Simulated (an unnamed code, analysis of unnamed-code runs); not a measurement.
# V_O (site 2) (0) in a 128-atom cell of TiAl2O5 (Cmcm), part 2 of 2

One charge state (0) of a vacancy in TiAl2O5 (Cmcm), run in a cell of 128 host atoms with 1 O taken out.

unnamed code; plane-wave PAW DFT, PBEsol; relaxation and single points of a defect supercell.

So far: The structure; Geometry, PBEsol.

## (3) Single point on the relaxed structure

Level of this step: plane-wave PAW DFT, PBEsol; single point of a neutral defect supercell on the structure relaxed with PBEsol (unnamed code).

This run also reports how far each state near the gap is spread, and the spin density at the nuclei.

The input, q0_M2.point/input.yaml:

```yaml
crystal:
  checkpoint: "../q0_M2.relax_smeared.run"
  host: checkpoint
basis:
  ecutwfc: 420
  xc_grid: 2
hamiltonian:
  xc: pbesol
kpoints:
  mp_grid: { grid: [1, 1, 1] }
magnetization:
  spin_polarized: true
  initial_magnetization: 2
  spin_locking: { lock_magnetization: hard }
scf:
  occupations: { method: fermi_dirac, width: 0.01 }
  max_iter: 100
output:
  forces: true
  eigenvalues: true
  charged_corrections:
    epsilon: [4.04, 4.01, 4.42]
    static_epsilon: [10.47, 9.5, 23.16]
    defect_position: [0.546912, 0.687649, 0.433257]
  eigenstates: { localisation: true }
  populations: true
  efg: {}
  band_densities: [{ bands: [v1, v1] }, { bands: [c1, c1] }]
  write_density: true
  write_potential: true
  volumetric_format: npy
checkpoint:
  read: "../q0_M2.relax_smeared.run"
  write: "../q0_M2.point.run"
  compress: false
  write_wavefunctions: false
  write_every: 100000
```

Launch:

```
> dft run input.yaml --threads 4 --pin off --max-ram 7536MiB --backend cpu --events-out ev --progress --plain --runs-dir out
```

Numbers of over 12 decimals in the logs are rounded to 6 here.

Log:

```text
[...]
crystal.checkpoint: the structure is that of <dir>, a `relax` run, at its step 6: its result, under pbesol at a charge of 0 e; 127 atoms read, 0 with a starting moment; crystal.structure_sha256 for this input is
[...]
Crystal: 127 atoms, lattice volume = 1300.971 Å³
Basis set: ecut = 420 eV, 25385 PW (Γ), exchange–correlation on 200×144×144 points (8 copies of the dense FFT grid, shifted against one another)
Bands: 509, of which v1, the nominal top of the filled ones, is band 381 counted from 1 (380 counted from 0)
Symmetry: 1 space group operations
[...]
k-points: 1
[...]
Stability of the state it starts from, as read at its close in the collinear treatment: not read negative (Ritz values of 1 − χ₀K, real part plus size of imaginary part, from 1.1 to 1.3, by its mixing steps under no symmetry); [...]
Starting moments: Σ|m| = 2 μB on 127 of 127 sites; this step starts from the density that it was given
[...]
SCF iter   1: F=—  HF=-100860.886570 eV  |F-HF|=—  |Δ(HF+E_count)|=         —  Δρ=4.98e-7 (↑4.98e-7 ↓3.82e-7)  dr2=9.82e-9  dr2_m=3.57e-10  M=2.000 μB ∫|m|=2.241 μB  β_m=0.30  ethr=4.06e-12  ⟨swp⟩=4.0  Hψ=2531  notcnv=0
[...]
SCF iter   2: F=-100860.886570 eV  HF=-100860.886570 eV  |F-HF|=2.11e-9  |Δ(HF+E_count)|=   1.28e-9  Δρ=2.92e-7 (↑2.92e-7 ↓2.74e-7)  dr2=3.88e-9  dr2_m=9.60e-11  M=2.000 μB ∫|m|=2.241 μB  ethr=1.29e-12  ⟨swp⟩=6.0  Hψ=4152  notcnv=0
SCF 1 converged in 2 iterations: F = -100860.886570 eV  dr2 = 3.88e-9
[...]
SCF converged after 2 iterations
[...]
Magnetization: 2.0000 μB (382.0000 up, 380.0000 down)
Absolute magnetization: 2.2411 μB (∫|ρ↑−ρ↓|, with the PAW one-centre terms)
[...]
Per-site moments (μB) at R_I (Å): [(0.035324, 0.757138), (0.035519, 0.754987), (0.000117572, 0.755579), [... 124 left out ...]
Free energy (F): -100860.886570 eV
[...]
Internal energy: -100860.886562 eV  (E = F + TS)
E sigma→0 (E₀):  -100860.886566 eV
Entropy (-TS):   -0.000007 eV (-0.000 meV/atom)
Fermi energy:    9.896413 (↑ 9.924495, ↓ 8.370988) eV
[...]
--- Forces (eV/Å), atoms counted from 1 ---
  atom   1  Ti    -0.00287037    -0.00007565     0.00028174
  atom   2  Ti     0.00442495    -0.00069157    -0.00041373
  [... 51 atoms left out ...]
  atom  54  Al     0.00016227    -0.00009587     0.00060084
  [... 2 atoms left out ...]
  atom  57  O     -0.00070881     0.00047951    -0.00073367
  [... 3 atoms left out ...]
  atom  61  O     -0.00009153     0.00075695     0.00000897
  [... 19 atoms left out ...]
  atom  81  Ti     0.00061178    -0.00138978    -0.00143127
  [... 3 atoms left out ...]
  atom  85  Al     0.00045560    -0.00050181     0.00069696
  atom  86  Al    -0.00266567    -0.00055027     0.00129062
  [... 2 atoms left out ...]
  atom  89  O      0.00019246     0.00014513     0.00054194
  [... 2 atoms left out ...]
  atom  92  O      0.00089137     0.00012598     0.00091755
  [... 1 atom left out ...]
  atom  94  O     -0.00086472     0.00001279     0.00053574
  atom  95  O     -0.00027925     0.00035605    -0.00005662
  [... 32 atoms left out ...]
  max |Σ_I F_I| component: 1.24e-5 eV/Å
--- PAW observables at the nuclei: V_zz in 10²¹ V/m², potentials from the cell's mean, atoms counted from 1 ---
  [... 106 lines on atoms farther from the defect left out ...]
  atom  54  Al V_zz =    +1.943109   η = 0.9890   by run symmetry: allowed
            electrostatic potential = -1229.668341 V   contact ρ = 10037.761198 e/Å³   contact ρ_s (e/Å³): all electrons +0.527477, valence +0.537790
  [... 4 lines on atoms farther from the defect left out ...]
  atom  57  O  V_zz =    +3.136799   η = 0.9668   by run symmetry: allowed
[...]
atom  61  O  V_zz =    -3.128327   η = 0.6633   by run symmetry: allowed
[...]
atom  81  Ti V_zz =    -3.462306   η = 0.5052   by run symmetry: allowed
[...]
atom  85  Al V_zz =    +1.456832   η = 0.9280   by run symmetry: allowed
[...]
atom  86  Al V_zz =    -1.889920   η = 0.9951   by run symmetry: allowed
[...]
atom  89  O  V_zz =    +3.161950   η = 0.9532   by run symmetry: allowed
[...]
atom  92  O  V_zz =    -3.125165   η = 0.6546   by run symmetry: allowed
[...]
atom  94  O  V_zz =    +2.358639   η = 0.7778   by run symmetry: allowed
[...]
atom  95  O  V_zz =    +0.971539   η = 0.4379   by run symmetry: allowed
[...]
--- Band table (eV) ---
[...]
--- Löwdin populations: 127 sites ---
  site symbol       q [e]    m [muB]
     0     Ti     10.5825     0.0547
     1     Ti     10.5846     0.0553
  [... 51 atoms left out ...]
    53     Al      1.8674     0.1567
  [... 2 atoms left out ...]
    56      O      6.7858     0.0235
  [... 3 atoms left out ...]
    60      O      6.6670     0.0069
  [... 19 atoms left out ...]
    80     Ti     10.6533     0.2466
  [... 3 atoms left out ...]
    84     Al      1.7970     0.0542
    85     Al      1.8727     0.1639
  [... 2 atoms left out ...]
    88      O      6.7855     0.0242
  [... 2 atoms left out ...]
    91      O      6.6667     0.0083
  [... 1 atom left out ...]
    93      O      6.6783     0.0172
    94      O      6.6831    -0.0007
  [... 32 atoms left out ...]
  spilling = 0.006276 (of n_electrons = 762.000000)
--- Band densities, each state counted as filled ---
  window                                       electrons  max residual (eV)  cut levels
  bands: [v1, v1]                    1.000000 + 1.000000             1.7e-5           0
  bands: [c1, c1]                    1.000000 + 1.000000             2.7e-5           0
```

The job ended after 46 s (4 threads of Intel Xeon Platinum 8259CL at 2.50GHz (Skylake/Cascade Lake), shared host; peak memory 3.6 GiB; 2.8 min of CPU time).

States next to the filling edge at the first k-point, on the run's own zero (eigenstates.tsv). The participation number counts the atoms that a state is spread over, of 127; bands count from 0.

| spin | band | energy (eV) | occupation | participation | largest share on | share |
| --- | --- | --- | --- | --- | --- | --- |
| down | 374 | 6.393 | 1.00 | 42.6 | O75 | 0.06 |
| down | 375 | 6.398 | 1.00 | 42.6 | O103 | 0.04 |
| down | 376 | 6.451 | 1.00 | 46.6 | O11 | 0.04 |
| down | 377 | 6.508 | 1.00 | 52.5 | O44 | 0.05 |
| down | 378 | 6.537 | 1.00 | 42.8 | O106 | 0.05 |
| down | 379 | 6.770 | 1.00 | 61.6 | O11 | 0.03 |
| down | 380 | 9.973 | 0.00 | 24.7 | Ti66 | 0.06 |
| down | 381 | 9.998 | 0.00 | 20.7 | Ti81 | 0.13 |
| down | 382 | 10.114 | 0.00 | 22.9 | Ti82 | 0.09 |
| down | 383 | 10.142 | 0.00 | 20.1 | Ti49 | 0.12 |
| down | 384 | 10.177 | 0.00 | 25.2 | Ti65 | 0.08 |
| up | 376 | 6.448 | 1.00 | 46.4 | O11 | 0.04 |
| up | 377 | 6.506 | 1.00 | 51.9 | O44 | 0.05 |
| up | 378 | 6.535 | 1.00 | 42.7 | O106 | 0.05 |
| up | 379 | 6.770 | 1.00 | 61.3 | O11 | 0.03 |
| up | 380 | 9.302 | 1.00 | 13.6 | Ti81 | 0.17 |
| up | 381 | 9.821 | 1.00 | 24.6 | Ti50 | 0.06 |
| up | 382 | 10.030 | 0.00 | 17.7 | Ti50 | 0.10 |
| up | 383 | 10.048 | 0.00 | 20.2 | Ti82 | 0.11 |
| up | 384 | 10.070 | 0.00 | 22.5 | Ti49 | 0.10 |
| up | 385 | 10.075 | 0.00 | 18.0 | Ti66 | 0.13 |
| up | 386 | 10.086 | 0.00 | 23.7 | Ti66 | 0.09 |

Under PBEsol at the zone centre alone, the highest filled state is spin up, spread over 25 of 127 atoms, and the lowest empty one, 0.15 eV above it, is spin down, spread over 25 of 127 atoms.

Valence electrons by atom (Löwdin), nearest atoms first, with the excess over far atoms of the same element, which can also hold differences between inequivalent host sites (the log counts sites from 0):

| atom | distance from the centre (Å) | electrons | excess |
| --- | --- | --- | --- |
| Al86 | 1.98 | 1.873 | 0.093 |
| Al54 | 1.98 | 1.867 | 0.088 |
| Al85 | 2.16 | 1.797 | 0.018 |
| Ti81 | 2.18 | 10.653 | 0.070 |
| O57 | 2.35 | 6.786 | 0.066 |
| O89 | 2.37 | 6.785 | 0.066 |
| O61 | 2.44 | 6.667 | -0.053 |
| O92 | 2.45 | 6.667 | -0.053 |

The largest moments in the atoms' spheres: Ti81 0.12, Ti82 0.08, Ti50 0.08, Ti49 0.07, Ti112 0.07, Ti65 0.06 μB.

Isotropic hyperfine couplings from the contact spin densities (Fermi contact term with core polarisation, no dipolar part), the largest:

| atom | isotope | distance from the centre (Å) | contact spin density (e/Å³) | A (MHz) |
| --- | --- | --- | --- | --- |
| Al86 | 27Al | 1.98 | 0.587 | 50.7 |
| Al54 | 27Al | 1.98 | 0.527 | 45.6 |
| O57 | 17O | 2.35 | 0.325 | -14.6 |
| O89 | 17O | 2.37 | 0.319 | -14.3 |
| O92 | 17O | 2.45 | 0.253 | -11.4 |
| O61 | 17O | 2.44 | 0.233 | -10.5 |
| O90 | 17O | 3.96 | 0.214 | -9.6 |
| Al68 | 27Al | 5.61 | 0.107 | 9.2 |
| Al70 | 27Al | 4.25 | 0.0900 | 7.8 |
| O79 | 17O | 2.85 | 0.123 | -5.5 |

Spin density in the ac plane at fractional y = 0.688, through the centre, with atoms of Ti and Al and O within 0.45 Å of it.

Ten even steps from '0' (-0.30 × 1e-2 e/Å³) to '9' (9.29 × 1e-2 e/Å³), each cell a mean:
```
00000000000000000000000000000000000000000
00000000000000000000000000000000000000000
00000000000000000000000000000000000000000
00000110100000011011000001101100000010010
00000343410000026563100002656410000133341
00000156410000017982000001598300000035630
00000355510000027883000001688400000035541
00000121210000023232000001323210000122121
00000000000000000000000000000000000000000
00000000000000000000001000000000000000000
00000000000000000000112210000000000000000
00000000000000000001344432100000000000000
00000000000000000014566665200000000000000
00000000000000000025778876300000000000000
00000000000000000014678765200000000000000
00000000000000000001356542000000000000000
00000000000000001210123210021000000000000
00000000000000000210000000021000000000000
00000000000000000000000000000000000000000
00000000000000000000000000000000000000000
00000000000000000000000000000000000000000
00000000000000000000000000000000000000000
00000000000000000000000000000000000000000
00000000000000000000000000000000000000000
```
Columns run along a (14.4 Å), rows up along c (9.6 Å). Atoms in or near the plane, at fractional coordinates: Ti at (0.17, 0.75), Al at (0.16, 0.06), O at (0.05, 0.06), O at (0.05, 0.43), Ti at (0.42, 0.75), O at (0.30, 0.07), O at (0.29, 0.44), O at (0.44, 0.26), Ti at (0.67, 0.75), O at (0.55, 0.07), O at (0.68, 0.26), Ti at (0.92, 0.75), Al at (0.91, 0.06), Al at (0.91, 0.44) and more.

Valence density in the ac plane at fractional y = 0.688, through the centre, with atoms of Ti and Al and O within 0.45 Å of it. It is the smooth field of the valence electrons, not physical close to the nuclei.

Values in e/Å³, 13 rows by 16 columns, each cell a mean:
```
0.2 0.2 0.2 0.2 0.2 0.2 0.2 0.2 0.2 0.2 0.2 0.2 0.2 0.2 0.2 0.2
0.1 0.1 0.3 0.2 0.1 0.1 0.2 0.2 0.1 0.1 0.3 0.2 0.1 0.1 0.3 0.2
0.5 0.4 3.7 2.3 0.4 0.4 3.6 2.3 0.4 0.4 3.8 2.2 0.4 0.4 3.8 2.3
0.6 0.5 5.1 3.2 0.6 0.6 5.1 3.3 0.5 0.5 5.3 3.1 0.6 0.5 5.2 3.2
0.1 0.1 0.4 0.3 0.1 0.1 0.4 0.3 0.1 0.1 0.4 0.3 0.1 0.1 0.4 0.3
0.1 0.1 0.2 0.2 0.2 0.1 0.2 0.2 0.1 0.1 0.2 0.2 0.1 0.1 0.2 0.2
1.9 1.2 0.2 0.3 2.2 1.2 0.2 0.2 0.1 0.1 0.2 0.2 2.0 1.5 0.2 0.2
3.8 2.4 0.2 0.3 4.0 2.1 0.2 0.1 0.1 0.1 0.1 0.3 3.5 2.6 0.2 0.3
0.5 0.4 0.5 0.4 0.5 0.3 0.7 0.5 0.1 0.1 0.7 0.5 0.4 0.4 0.4 0.3
0.1 0.2 1.9 1.2 0.1 0.2 2.1 1.6 0.1 0.2 2.3 1.2 0.1 0.2 1.8 1.1
0.3 0.2 0.8 0.5 0.3 0.3 0.6 0.5 0.3 0.3 0.6 0.4 0.3 0.3 0.8 0.5
2.8 1.8 0.2 0.3 2.9 2.0 0.2 0.3 2.9 1.8 0.2 0.3 3.2 1.8 0.2 0.3
3.1 1.9 0.2 0.3 2.7 1.9 0.2 0.3 3.0 1.8 0.2 0.3 3.0 1.7 0.2 0.3
```
Columns run along a (14.4 Å), rows up along c (9.6 Å). Atoms in or near the plane, at fractional coordinates: Ti at (0.17, 0.75), Al at (0.16, 0.06), O at (0.05, 0.06), O at (0.05, 0.43), Ti at (0.42, 0.75), O at (0.30, 0.07), O at (0.29, 0.44), O at (0.44, 0.26), Ti at (0.67, 0.75), O at (0.55, 0.07), O at (0.68, 0.26), Ti at (0.92, 0.75), Al at (0.91, 0.06), Al at (0.91, 0.44) and more.

Electrostatic potential energy in the ac plane at fractional y = 0.688, through the centre, with atoms of Ti and Al and O within 0.45 Å of it. With pseudopotentials it is smooth inside the atoms' cores, unlike the true potential.

Ten even steps from '0' (-32 eV) to '9' (11 eV), each cell a mean:
```
99999877799999987778999999877899999987789
99999999999999999999999999999999999999999
99999999999999999899999999989999999999999
99999765689999986568999998756799999875578
99998410258999852014899986201379999731126
88886200037888730002789984000168888510014
89897200048988840003799985100268888610015
99998632479999964236899997423589999853347
99999887899999998788999999878899999987789
99999999999999999999999999999999999999999
99999988899999998889999999988999999998899
98789766689778976678999998766789778876668
61037655576102765557999998555575004755557
40017555574001665556899997555563002755557
73258755687325875568999998655687226865568
98899888899989988789999999877899889988889
99999976899989996348999999735899999997689
98889831499888994017998899402799889972269
98899843699888997458998899745899889983379
99999988899999999889999999988999999998899
97689876789757987678985798767898568976678
50028655577100675556720057555673004755557
40017556566100665656610046565572003756657
84368655578635875556863487555687348865568
```
Columns run along a (14.4 Å; values clipped at the 3rd and 97th percentile), rows up along c (9.6 Å). Atoms in or near the plane, at fractional coordinates: Ti at (0.17, 0.75), Al at (0.16, 0.06), O at (0.05, 0.06), O at (0.05, 0.43), Ti at (0.42, 0.75), O at (0.30, 0.07), O at (0.29, 0.44), O at (0.44, 0.26), Ti at (0.67, 0.75), O at (0.55, 0.07), O at (0.68, 0.26), Ti at (0.92, 0.75), Al at (0.91, 0.06), Al at (0.91, 0.44) and more.

From the caveats of place-levels on the PBEsol run of this state at the zone centre alone, each cut to its opening words:

- charge 0 (2 μB): its only k-point is the zone centre, where a defect's energies can be off by tenths of an eV or more
- charge 0 (2 μB): flagged: stability check not made

## (4) Outcome

* charge: 0
* total moment: 2.00 μB, locked in the input
* energy over the lowest state of this charge, uncorrected: 0.18 eV
* energy gained in the first finished relaxation of this state as set up: 1.79 eV, from the randomly displaced start
* largest displacement from the ideal sites: 0.16 Å
* atoms nearest to the centre: Al 1.98, Al 1.98, Al 2.16, Ti 2.18, O 2.35, O 2.37 Å
* highest filled state at the first k-point: spin up, spread over 25 of 127 atoms
* lowest empty state at the first k-point: 0.15 eV above it, spin down, spread over 25 of 127 atoms

What this shows: At charge 0 the cell relaxes by 1.79 eV from its start (a figure that depends in part on that start) in its first finished relaxation; after the last one (PBEsol) atoms stand up to 0.16 Å from the ideal sites; at the first k-point the highest filled state is spread over 25 of 127 atoms and the lowest empty one lies 0.15 eV above it. place-levels (PBEsol) holds charge 0 at 0 μB (lowest) and 2 μB (0.18 eV over the lowest), and puts (+1/0) at 2.75 eV above the valence top, with a gap of 3.02 eV. Another run of this charge, with another spin or start, lies 0.18 eV lower under PBEsol at the zone centre alone, a margin that sampling or further relaxation can turn. The energy fell by 1.791 eV from the randomly displaced start; against the sites as typed, Al85 ends farthest off, by 0.16 Å. Under PBEsol the spin or a carrier reads as spread out; as far as it is, those hyperfine couplings shrink as the cell grows and aren't those of a centre alone. Limits: sampling at the zone centre alone can move energies of charged and open-shell states by tenths of an eV or more in cells of this size; PBEsol makes the gap too small and tends to spread out bound carriers.

[Logs are printed without paths, hosts, clocks, repeated set-up lines and the standing remarks that a program may print on its own settings, such as how far it seeks lower states.]

[Hosts, paths, dates, database ids (printed as entryN), source tags and the programs' standing remarks are cut or masked in the printed files.]

[A defect's name tells the site on which it was built; relaxed atoms can leave that site.]

[For some hosts the program warned that the k-mesh of the response run may be too coarse for force constants and the static dielectric constant; such warnings are not shown here.]
